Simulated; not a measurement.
**The (110) face of fcc Pd (8-atom slab): surface electronic structure**

Wanted: the bands by layer, the work function or ionisation potential, and valence spectra of the (110) face of fcc Pd (8-atom slab).

Program: an electronic-structure code. Level of theory: DFT, PBE, plane-wave PAW, default files, scalar-relativistic, in the first sound run; inputs show where later runs differ. Results are calculated unless marked as measured.

This is a report of a sequence of runs, with most program output left out.

### Step 1. The structure

Symmetry: Fm-3m, No. 225, cubic system. The conventional cell has a = 3.893 Å, b = 3.893 Å, c = 3.893 Å, α = 90.00°, β = 90.00°, γ = 90.00°. Nearest to Pd lie 12 Pd at 2.75 Å.

### Step 2. The crystal that the slab is cut from

The crystal itself, as given and without relaxation, is the reference for what the surface changes.

Contents of input.yaml:

```yaml
crystal:
  lattice:
    - [0.0, 1.9465, 1.9465]
    - [1.9465, 0.0, 1.9465]
    - [1.9465, 1.9465, 0.0]
  atoms:
    - { symbol: Pd, position: [0.0, 0.0, 0.0] }
kpoints:
  mp_grid: { grid: [18, 18, 18] }
scf:
  occupations: { method: fermi_dirac, width: 0.05 }
  n_extra_bands: 12
hamiltonian:
  xc: pbe
  pseudopotentials: { kind: paw }
output:
  forces: true
  stress: true
  dos:
    projected: true
    de: 0.05
    e_range: [-30, 12]
    nscf_kmesh: { grid: [24, 24, 24] }
```

The run is started by

```
$ dft run input.yaml --threads 8 --pin off --max-ram 20480MiB --backend cpu --events-out ev --progress --plain --runs-dir out
```

Wall time 1.1 s (8 threads of Arm Neoverse V2, shared host); peak memory 0.31 GiB.

This step gave:

| Quantity | Value |
| --- | --- |
| free energy | -6972.8493 eV |
| energy at zero smearing | -6972.8403 eV |
| smearing term TS | 0.01805 eV |
| Fermi energy | 19.82 eV |
| symmetry operations | 48 |
| pressure | 7.093 GPa |
| zero of energy | Fermi level |
| share of occupied states in no projected shell | 0.063 of the occupied states in the window |
| DOS at the Fermi level | 2.371 states/eV/cell |

Maxima picked by a test of local sharpness, so broad peaks and shoulders can be missing; peaks within 0.45 eV of a curve's cut are left out. Valence peaks, by row:

```tsv
photon energy (eV)	binding energy (eV)	height (% of the maximum within 13 eV)	main shell	its share (%)
21.2	4.5	76.22	Pd 4d	99.88
21.2	2.55	100	Pd 4d	99.9
21.2	1.4	78.86	Pd 4d	99.89
21.2	0.25	83.93	Pd 4d	99.91
40.8	4.5	76.2	Pd 4d	99.98
40.8	2.55	100	Pd 4d	99.99
40.8	1.4	78.85	Pd 4d	99.98
40.8	0.25	83.94	Pd 4d	99.99
1487	4.5	76.26	Pd 4d	99.75
1487	2.55	100	Pd 4d	99.82
1487	1.4	78.87	Pd 4d	99.8
1487	0.25	83.93	Pd 4d	99.84
5415	4.5	76.47	Pd 4d	99.05
5415	2.55	100	Pd 4d	99.4
5415	1.4	78.91	Pd 4d	99.32
5415	0.25	83.89	Pd 4d	99.45
```

Recipe: projected DOS times atomic cross section and asymmetry factor (linear light, 54.7° from the polarisation), occupied states only, Fermi edge at 300 K, a Lorentzian width of 0.1 eV growing by 0.05 eV per eV of binding energy, and a resolution of 0.35 eV. Curves are cut 10 eV under the photon energy, above any shell that the free atom's threshold puts out of reach, or at the lower edge of the window: 8.7 eV at 21.2 eV, 8.7 eV at 40.8 eV, 8.7 eV at 1486.7 eV and 8.7 eV at 5414.7 eV. Matrix elements of the solid and inelastic losses aren't modelled, nor non-dipole terms, which matter above 3 keV.

How the area divides among the shells (%):

```tsv
shell	21.2 eV	40.8 eV	1486.7 eV	5414.7 eV
Pd 4d	99.9	100.0	99.7	99.1
```

Cross sections used, in Mb an electron:

```tsv
shell	21.2 eV	40.8 eV	1486.7 eV	5414.7 eV
Pd 4d	2.7	3.1	0.0016	2.7e-5
```

At this lattice the functional leaves a pressure of 7.1 GPa, which widens the bands against the functional's own equilibrium. At the Fermi level the DOS is 2.37 states/eV a cell, and on the broadened curves Pd 4d holds 96 % of the total there.

### Step 3. Relaxing the atoms

System of this step: Pd. The cell holds 8 atoms: 8 Pd. Its edges and angles: a = 3.893 Å, b = 2.753 Å, c = 23.635 Å, α = 90.0°, β = 90.0°, γ = 90.0°. It derives from Pd. How the cell was made: stoichiometric; both faces alike. Regions: L1, 1 atom (1 Pd); L2, 1 atom (1 Pd); L3, 1 atom (1 Pd); mid, 2 atoms (2 Pd); rest, 3 atoms (3 Pd). Vacuum lies along c.

Levels and vacuum steps follow bond lengths, so the atoms are relaxed first. 2 atoms are held to stand for the bulk.

Contents of input.yaml:

```yaml
crystal:
  lattice:
    - [3.893, 0.0, 0.0]
    - [0.0, 2.7527666992, 0.0]
    - [0.0, 0.0, 23.6346834471]
  atoms:
    - { symbol: Pd, position: [1.0, 0.0, 0.7038251] }
    - { symbol: Pd, position: [0.5, 0.5, 0.645589357] }
    - { symbol: Pd, position: [1.0, 0.0, 0.587353614] }
    - { symbol: Pd, position: [0.5, 0.5, 0.529117871] }
    - { symbol: Pd, position: [1.0, 0.0, 0.470882129] }
    - { symbol: Pd, position: [0.5, 0.5, 0.412646386] }
    - { symbol: Pd, position: [1.0, 0.0, 0.354410643] }
    - { symbol: Pd, position: [0.5, 0.5, 0.2961749] }
kpoints:
  mp_grid: { grid: [8, 12, 1] }
scf:
  occupations: { method: fermi_dirac, width: 0.05 }
  n_extra_bands: 8
hamiltonian:
  xc: pbe
  pseudopotentials: { kind: paw }
output:
  forces: true
  write_potential: true
  volumetric_format: []
relax:
  f_tol: 0.03
  max_steps: 45
  constraints: [{ sites: [3, 4] }]
```

Elapsed: 15 s, on 8 threads; peak memory 1.3 GiB; 1.9 min of CPU time.

Relaxation path:

```tsv
step	energy less that of the first step (eV)	largest force component (eV/Å)
1	0.0000	0.5637
2	-0.0582	0.0815
3	-0.0607	0.0039
```

The run keeps the 8 symmetry operations that it works with, so distortions that break them were not tested.

The atoms that moved most (Å):

```tsv
atom	dx	dy	dz	length
Pd2	0.000	0.000	0.117	0.117
Pd7	0.000	0.000	-0.117	0.117
Pd6	0.000	0.000	-0.049	0.049
Pd3	0.000	0.000	0.049	0.049
Pd1	0.000	0.000	0.047	0.047
Pd8	0.000	0.000	-0.047	0.047
```

Numbers from this step:

- free energy: -55780.6957 eV
- energy at zero smearing: -55780.6157 eV
- smearing term TS: 0.1600 eV
- Fermi energy: 6.661 eV
- symmetry operations: 8
- work function, upper face: 4.768 eV
- work function, lower face: 4.768 eV

The relaxation ends 7.6 meV an atom lower, with a largest force component of 0.0039 eV/Å on the free atoms.

### Step 4. Bands by layer

This is the main run. States are solved along the surface zone's path and weighed by where they lie along the normal, since photoemission sees the top layers.

Contents of input.yaml:

```yaml
crystal:
  lattice:
    - [3.893, 0.0, 0.0]
    - [0.0, 2.7527666992, 0.0]
    - [0.0, 0.0, 23.6346834471]
  atoms:
    - { symbol: Pd, position: [1.0, 0.0, 0.7058062962] }
    - { symbol: Pd, position: [0.5, 0.5, 0.6505229055] }
    - { symbol: Pd, position: [1.0, 0.0, 0.5894327341] }
    - { symbol: Pd, position: [0.5, 0.5, 0.529117871] }
    - { symbol: Pd, position: [1.0, 0.0, 0.470882129] }
    - { symbol: Pd, position: [0.5, 0.5, 0.4105672659] }
    - { symbol: Pd, position: [1.0, 0.0, 0.3494770945] }
    - { symbol: Pd, position: [0.5, 0.5, 0.2941937038] }
kpoints:
  mp_grid: { grid: [10, 14, 1] }
scf:
  occupations: { method: fermi_dirac, width: 0.05 }
  n_extra_bands: 9
hamiltonian:
  xc: pbe
  pseudopotentials: { kind: paw }
output:
  forces: true
  write_potential: true
  volumetric_format: []
  dos:
    projected: true
    de: 0.05
    e_range: [-30, 12]
    method: { smearing: { sigma: 0.15, scheme: gaussian } }
  eigenstates:
    kpoints:
      - [0.5, 0.0, 0.0]
      - [0.45, 0.0, 0.0]
      - [0.4, 0.0, 0.0]
      - [0.35, 0.0, 0.0]
      - [0.3, 0.0, 0.0]
      - [0.25, 0.0, 0.0]
      # [... 40 more points ...]
      - [0.5, 0.07142857, 0.0]
      - [0.5, 0.03571429, 0.0]
    e_range: [-8.0, 4.0]
    unfold:
      supercell_matrix: [[1, 0, 0], [0, 1, 0], [0, 0, 1]]
      layers:
        axis: 3
        edges: [0.124951, 0.380023, 0.41417, 0.58583, 0.619977, 0.875049]
```

It took 16 s on 8 threads; peak memory 1.5 GiB; 2.1 min of CPU time.

Numbers from this step:

- free energy: -55780.6874 eV
- energy at zero smearing: -55780.6066 eV
- smearing term TS: 0.1617 eV
- Fermi energy: 6.664 eV
- share of occupied states in no projected shell: 0.0621 of the occupied states in the window
- DOS at the Fermi level: 19.35 states/eV/cell
- work function, upper face: 4.770 eV
- work function, lower face: 4.770 eV

A(k,E), total over k along the path and E. Zero: Fermi level.

Values in eV⁻¹, 12 rows by 16 columns, each cell a mean:
```
 0.6  1.3  0.9  0.5  0.4  0.9  0.6  1.9  3.5  2.4  1.5  0.9  1.7  1.7  1.7  0.5
 2.0  2.0  1.3  1.2  1.2  0.7  1.1  1.9  0.8  0.7  1.2  1.8  1.9  2.1  2.2  2.1
 3.5  2.4  2.0  2.2  2.2  2.5  2.9  3.1  2.3  2.1  2.1  1.9  1.4  2.3  2.8  3.6
10.0  7.7  7.3  7.0  6.9  7.0  9.4  9.6  9.5  8.1  7.8  8.2  6.6  4.3  5.7  9.6
 7.1  8.8  8.8  9.0  9.3  9.2  8.6  7.2  7.2  7.1  6.1  5.9  7.4  7.1  8.0  7.2
 8.8  9.6  8.9  8.0  7.6  8.2  5.8  4.3  4.6  7.1  7.2  6.2  6.9  9.9  9.6  8.6
 8.6  7.9  8.3  8.6  8.0  6.1  5.5  5.7  5.5  5.2  7.4  9.1 10.1 11.1  9.9  9.0
 4.5  4.0  4.2  5.0  6.5  7.7  6.7  6.1  5.9  5.6  6.7  7.2  7.5  7.4  6.2  4.7
 5.4  5.3  5.0  4.6  4.4  4.8  6.5  6.5  6.7  7.0  5.0  3.9  3.2  2.8  4.5  5.5
 1.6  2.2  1.9  1.9  1.7  1.6  1.0  1.4  1.4  0.9  0.8  0.8  0.6  0.5  0.6  1.3
 0.3  0.6  1.2  1.3  1.1  0.4  0.3  0.3  0.3  0.3  0.2  0.2  0.2  0.2  0.2  0.3
 0.2  0.2  0.3  0.4  0.2  0.2  0.2  0.2  0.2  0.1  0.1  0.1  0.1  0.1  0.1  0.2
```
Columns: k along the path (Å⁻¹) from 0 to 3.90; rows upwards: E (eV) from -7.7 to 2.86.

A(k,E), top over k along the path and E. Zero: Fermi level.

Values in eV⁻¹, 12 rows by 16 columns, each cell a mean:
```
0.19 0.38 0.22 0.15 0.13 0.29 0.18 0.50 0.77 0.53 0.34 0.23 0.49 0.46 0.47 0.13
0.57 0.58 0.39 0.37 0.37 0.22 0.31 0.48 0.18 0.17 0.28 0.42 0.47 0.59 0.58 0.58
1.01 0.70 0.59 0.62 0.61 0.67 0.76 0.73 0.55 0.50 0.54 0.52 0.36 0.61 0.78 1.00
2.71 2.19 2.09 2.02 2.05 2.08 2.56 2.51 2.51 2.17 2.07 2.11 1.79 1.16 1.61 2.64
1.85 2.25 2.30 2.43 2.37 2.29 2.18 1.92 1.98 2.09 1.75 1.70 2.09 2.03 2.18 1.85
2.35 2.54 2.49 2.17 2.00 2.04 1.47 1.13 1.16 1.63 1.85 1.67 1.82 2.76 2.57 2.32
1.90 1.69 1.76 2.00 2.14 1.80 1.63 1.54 1.40 1.29 1.84 2.36 2.70 2.75 2.34 2.00
1.20 1.13 1.11 1.12 1.37 1.84 1.70 1.53 1.56 1.66 1.66 1.52 1.51 1.51 1.48 1.24
1.12 1.13 1.08 1.05 0.91 0.87 1.15 1.31 1.34 1.24 0.90 0.74 0.56 0.44 0.77 1.08
0.26 0.40 0.44 0.43 0.39 0.28 0.17 0.23 0.23 0.16 0.14 0.14 0.11 0.09 0.12 0.22
0.07 0.10 0.19 0.22 0.17 0.08 0.06 0.06 0.06 0.06 0.05 0.05 0.05 0.05 0.05 0.06
0.04 0.04 0.05 0.06 0.05 0.04 0.03 0.03 0.03 0.03 0.03 0.03 0.03 0.03 0.03 0.03
```
Columns: k along the path (Å⁻¹) from 0 to 3.90; rows upwards: E (eV) from -7.7 to 2.86.

A(k,E), middle over k along the path and E. Zero: Fermi level.

Ten even steps from '0' (0.05 eV⁻¹) to '9' (4.39 eV⁻¹), each cell a mean:
```
000000000000002332100001010100
000000000000001222221100111100
011100000000011000001121111110
111000000000010000000001111121
211000001111121111111000111222
443333333334555555554421112234
975555544346777775456675333469
567655556777766655443345544565
556777678777655555444444445555
666556766666543345643345566766
678875555664322235765545678766
998888775433333344577667898999
455556665433345433346788898654
332223457644555433346778865433
233334444687554455566554466532
545554444447866679853333334665
554333321123345542222221000134
112111111110001100000000000000
000110001100000000000000000000
000011111000000000000000000000
000000000000000000000000000000
000000000000000000000000000000
```
Columns: k along the path (Å⁻¹) from 0 to 3.90; rows upwards: E (eV) from -7.7 to 2.86.

Peaks of A(k,E) at the labelled points: for each region the eleven nearest the zero at most, each over 6 % of that point's highest, and the highest may be left out; weight and spread sum the levels within three half widths or 0.3 eV, so near peaks share levels. Peaks of the spectral function, the first 40 of 111 rows:

```tsv
point	weight on	E (eV)	A (1/eV)	weight near the peak	rms spread of levels (eV)
X	total	-4.7	7.399	6	0.164
X	total	-4	5.354	4	0.163
X	total	-3.72	5.364	4	0.163
X	total	-2.72	11.63	12	0.241
X	total	-1.86	9.499	12	0.387
X	total	-1.4	8.463	10	0.326
X	total	-0.18	13.47	12	0.194
X	total	0.44	5.593	8	0.246
X	total	1.24	3.936	2	0
X	top	-4.66	1.515	1.036	0.147
X	top	-4.02	1.748	1.672	0.337
X	top	-2.8	2.427	2.75	0.262
X	top	-2.38	2.5	3.838	0.404
X	top	-1.86	2.563	3.462	0.393
X	top	-1.42	2.402	2.786	0.316
X	top	-0.12	3.767	3.176	0.175
X	top	1.24	1.11	0.568	0
X	middle	-4.96	2.934	2.846	0.17
X	middle	-4.72	3.076	2.846	0.17
X	middle	-3.7	2.095	1.182	0.131
X	middle	-2.68	4.78	4.407	0.207
X	middle	-1.86	3.309	3.565	0.364
X	middle	-1.44	2.591	3.236	0.334
X	middle	-1.04	2.237	2.704	0.383
X	middle	-0.22	4.777	4.106	0.186
X	middle	0.46	1.865	1.498	0.242
X	middle	1.22	1.156	0.567	0
Γ	total	-6.66	1.887	1	0
Γ	total	-5.82	2.159	1	0
Γ	total	-4.72	5.883	5	0.251
Γ	total	-3.88	4.997	5	0.33
Γ	total	-3.18	7.537	9	0.341
Γ	total	-2.6	10.13	11	0.294
Γ	total	-1.34	9.217	13	0.375
Γ	total	-1.02	9.81	11	0.298
Γ	total	-0.12	7.703	8	0.272
Γ	total	1.38	2.046	1	0
Γ	top	-5.82	0.589	0.298	0
Γ	top	-4.72	1.348	1.151	0.248
Γ	top	-4.22	1.139	1.711	0.402
```

The DOS has structure finer than the step of the table below, so its rows give means over 0.5 eV, whole bins alone (the curve runs from -8.47 to 2.62 eV). Peaks (eV: height): total -4.17: 15.8, -2.27: 21.7, -0.17: 21.8; Pd 4d -4.17: 15.1, -2.27: 20.6, -0.17: 21.0; Pd 5p* -4.67: 1.33, 0.23: 1.56, 1.82: 2.51, 2.42: 2.17; Pd 5s -4.58: 0.0645.

* holds the states left over by the projection beside any projected weight of its own. The DOS by E, zero at the Fermi level; means over each step; values in states/eV/cell:

```tsv
E (eV)	total	Pd 4d	Pd 5p*	Pd 5s
-7.5	0	0	0	0
-7.0	0.0135	1.7e-4	0.0134	1.8e-7
-6.5	0.298	0.00737	0.290	9.5e-6
-6.0	0.501	0.0419	0.459	9.9e-5
-5.5	1.03	0.214	0.819	9.8e-4
-5.0	4.80	3.73	1.04	0.0301
-4.5	13.4	12.2	1.09	0.0634
-4.0	14.0	13.3	0.602	0.0412
-3.5	13.4	12.9	0.491	0.0162
-3.0	15.9	15.1	0.732	0.00942
-2.5	19.0	18.1	0.850	0.00766
-2.0	16.2	15.4	0.816	0.00503
-1.5	16.7	15.9	0.842	0.00521
-1.0	16.5	15.6	0.815	0.00512
-0.5	17.5	16.7	0.791	0.00459
0.0	17.3	16.2	1.09	0.00524
0.5	2.93	1.66	1.27	0.00326
1.0	2.15	0.560	1.58	0.00270
1.5	2.21	0.384	1.83	0.00186
2.0	2.27	0.280	1.99	0.00119
```

This run's widths, added to any smearing of the DOS itself: Gaussian 0.15 eV, Lorentzian 0.05 eV plus 0.03 an eV of depth. The intensity by binding energy, zero at the Fermi level; values in % of the maximum within 13 eV:

```tsv
binding energy (eV)	21.2 eV	40.8 eV	600 eV	1486.7 eV	8047.8 eV
-1.0	0.959	0.956	0.959	0.959	0.963
-0.5	1.99	1.98	1.98	1.99	1.99
0.0	52.4	51.9	52.4	52.5	52.5
0.5	86.2	88.4	86.0	85.7	85.7
1.0	83.0	83.8	82.9	82.8	83.0
1.5	83.6	85.1	83.4	83.2	83.4
2.0	76.6	76.9	76.5	76.5	76.7
2.5	90.8	88.6	91.0	91.3	91.5
3.0	76.3	75.0	76.4	76.6	76.8
3.5	65.7	64.4	65.9	66.0	66.2
4.0	65.6	61.6	66.1	66.5	67.2
4.5	57.6	52.1	58.1	58.7	60.1
5.0	20.3	17.8	20.4	20.7	22.0
5.5	3.96	3.46	3.86	3.97	4.75
6.0	1.68	1.46	1.61	1.67	2.12
6.5	0.962	0.832	0.915	0.951	1.24
7.0	0.597	0.551	0.592	0.600	0.656
7.5	0.434	0.407	0.433	0.438	0.458
8.0	0.335	0.316	0.336	0.338	0.351
```

Maxima picked by a test of local sharpness, so broad peaks and shoulders can be missing; peaks within 0.45 eV of a curve's cut are left out. Valence peaks, by row:

```tsv
photon energy (eV)	binding energy (eV)	height (% of the maximum within 13 eV)	main shell	its share (%)
21.2	4.15	68.77	Pd 4d	99.69
21.2	3.15	78.1	Pd 4d	99.73
21.2	2.3	97.62	Pd 4d	99.71
21.2	1.5	83.78	Pd 4d	99.69
21.2	0.95	83.73	Pd 4d	99.69
21.2	0.2	100	Pd 4d	99.76
40.8	4.15	63.88	Pd 4d	99.97
40.8	3.15	77.29	Pd 4d	99.98
40.8	2.3	96.34	Pd 4d	99.98
40.8	1.55	85.42	Pd 4d	99.98
40.8	0.95	84.67	Pd 4d	99.98
40.8	0.2	100	Pd 4d	99.98
600	4.15	69.3	Pd 4d	99.86
600	3.15	78.18	Pd 4d	99.89
600	2.3	97.73	Pd 4d	99.89
600	1.5	83.56	Pd 4d	99.88
600	0.95	83.58	Pd 4d	99.88
600	0.2	100	Pd 4d	99.91
1487	4.15	69.83	Pd 4d	99.72
1487	3.15	78.26	Pd 4d	99.79
1487	2.3	97.88	Pd 4d	99.78
1487	1.5	83.42	Pd 4d	99.77
1487	0.95	83.5	Pd 4d	99.77
1487	0.2	100	Pd 4d	99.82
8048	4.2	70.74	Pd 4d	97.95
8048	3.15	78.46	Pd 4d	98.75
8048	2.3	98.15	Pd 4d	98.74
8048	1.5	83.55	Pd 4d	98.65
8048	0.95	83.66	Pd 4d	98.67
8048	0.2	100	Pd 4d	98.98
```

The planar mean, electrostatic potential oscillates, so the rows of the table below give means over windows of 1.48 Å about each position, cut where the curve ends. Its maxima inside the range that stand out by 2 % of the span (Å: eV): 7.5: -7.74, 9.0: -5.84, 10.5: -6.22, 11.8: -6.88, 13.1: -6.22, 14.6: -5.84, 16.1: -7.74. Its minima: 6.9: -9.96, 8.3: -10.4, 9.7: -10.2, 11.1: -10.3, 12.6: -10.3, 13.9: -10.2, 15.4: -10.4, 16.7: -9.96.

From the Fermi level. Table of planar mean, electrostatic potential by z; means over each step:

```tsv
z (Å)	planar mean, electrostatic potential (eV)
0.74	4.77
2.22	4.77
3.70	4.76
5.18	4.28
6.66	-5.46
8.14	-8.55
9.62	-7.96
11.10	-8.23
12.58	-8.21
14.06	-7.96
15.54	-8.61
17.02	-5.11
18.50	4.34
19.98	4.76
21.46	4.77
22.94	4.77
```

Shapes are the site's partial DOS without matrix elements, which overweights lines from ligand s bands. Intensity, Pd L-beta2 against emission energy less the core level's binding energy, zero at the Fermi level; read off at these points:

emission energy less the core level's binding energy (eV), intensity, Pd L-beta2 (% of the unpolarised maximum) and a bar:
```
   -8.250        8.2 
   -8.000        9.0 
   -7.750       10.0 #
   -7.500       11.2 #
   -7.250       12.6 #
   -7.000       14.3 ##
   -6.750       16.4 ###
   -6.500       18.9 ####
   -6.250       22.0 #####
   -6.000       25.8 ######
   -5.750       30.4 #######
   -5.500       35.9 #########
   -5.250       42.2 ###########
   -5.000       49.2 #############
   -4.750       56.5 ################
   -4.500       63.7 ##################
   -4.250       70.5 ####################
   -4.000       76.6 ######################
   -3.750       82.1 ########################
   -3.500       86.9 ##########################
   -3.250       91.0 ###########################
   -3.000       94.4 ############################
   -2.750       97.1 #############################
   -2.500       98.9 ##############################
   -2.250       99.9 ##############################
   -2.075      100.0 ##############################
   -2.000       99.9 ##############################
   -1.750       99.1 ##############################
   -1.500       97.4 #############################
   -1.250       94.8 ############################
   -1.000       91.1 ###########################
   -0.750       86.2 ##########################
   -0.500       80.0 #######################
   -0.250       72.4 #####################
    0.000       63.9 ##################
    0.250       55.1 ###############
    0.500       46.6 #############
    0.750       39.0 ##########
    1.000       32.6 ########
    1.250       27.4 ######
```

Window up to 2.6 eV. Shell moments, by row:

```tsv
element	shell	occupied states an atom	centre of occupied part (eV)	rms width of occupied part (eV)	centre up to the window's top (eV)	rms width up to the window's top (eV)
Pd	5p*	0.6311	-3.165	1.861	-0.9358	2.74
Pd	4d	9.342	-2.296	1.405	-2.143	1.505
```

Shapes are the site's partial DOS without matrix elements, which overweights lines from ligand s bands. Emission peaks, by row:

```tsv
line	energy (eV)	height (%)
Pd L-beta2	-2.1	100
```

The broadened DOS, unweighted empty DOS by E, zero at the Fermi level; read off at these points:

```tsv
E (eV)	broadened DOS, unweighted empty DOS (states/eV/cell)
-0.93	2.3e-4
-0.82	0.00156
-0.72	0.00856
-0.62	0.0385
-0.53	0.142
-0.42	0.433
-0.33	1.09
-0.23	2.26
-0.12	3.90
-0.03	5.63
0.07	6.84
0.17	7.07
0.28	6.34
0.38	5.06
0.47	3.77
0.57	2.81
0.68	2.27
0.78	2.07
0.88	2.05
0.97	2.10
1.07	2.15
1.18	2.18
1.27	2.19
1.38	2.20
1.48	2.22
1.57	2.28
1.68	2.34
1.77	2.36
1.88	2.34
1.98	2.28
2.08	2.21
```

The spectra weight each projected shell by its atomic cross section (Dirac–Hartree–Slater) and angular factor, for linear light with the analyser at 10° from the polarisation. Broadening, on top of any smearing of the DOS itself: a Gaussian of 0.15 eV and a Lorentzian of 0.05 eV plus 0.03 times the binding energy (full widths), Fermi edge at 300 K. Each atom is damped by exp[−depth/(λ cos θ)], θ = 30° from the normal, λ from the universal curve. Curves are cut 10 eV under the photon energy, above any shell that the free atom's threshold puts out of reach, or at the lower edge of the window: 8.5 eV at 21.2 eV, 8.5 eV at 40.8 eV, 8.5 eV at 600 eV, 8.5 eV at 1486.7 eV and 8.5 eV at 8047.8 eV. A star in tables and legends marks shells that hold the states left over by the projection (6.2 % of the filled ones), a stand-in for orbitals that the files don't project on. Dipole terms alone, which is rough above 3 keV; no background, satellites or final-state effects.

How the area divides among the shells (%):

```tsv
shell	21.2 eV	40.8 eV	600 eV	1486.7 eV	8047.8 eV
Pd 5p*	0.4	0.0	0.1	0.3	1.6
Pd 4d	99.6	100.0	99.8	99.7	98.2
```

Cross sections used, in Mb an electron:

```tsv
shell	21.2 eV	40.8 eV	600 eV	1486.7 eV	8047.8 eV
Pd 5p*	0.054	0.0094	2.8e-4	5.8e-5	1.1e-6
Pd 4d	2.7	3.1	0.015	0.0016	6.2e-6
```

[end of part 1 of 2]

[Logs are printed without paths, hosts, clocks, repeated set-up lines and the standing remarks that a program may print on its own settings, such as how far it seeks lower states.]

[Hosts, paths, dates, database ids (printed as entryN), source tags and the programs' standing remarks are cut or masked in the printed files.]

[Maps of the electrostatic potential energy from the program leave out the sawtooth potential of an applied field or a dipole correction, so their vacuum need not be flat; work functions include it.]
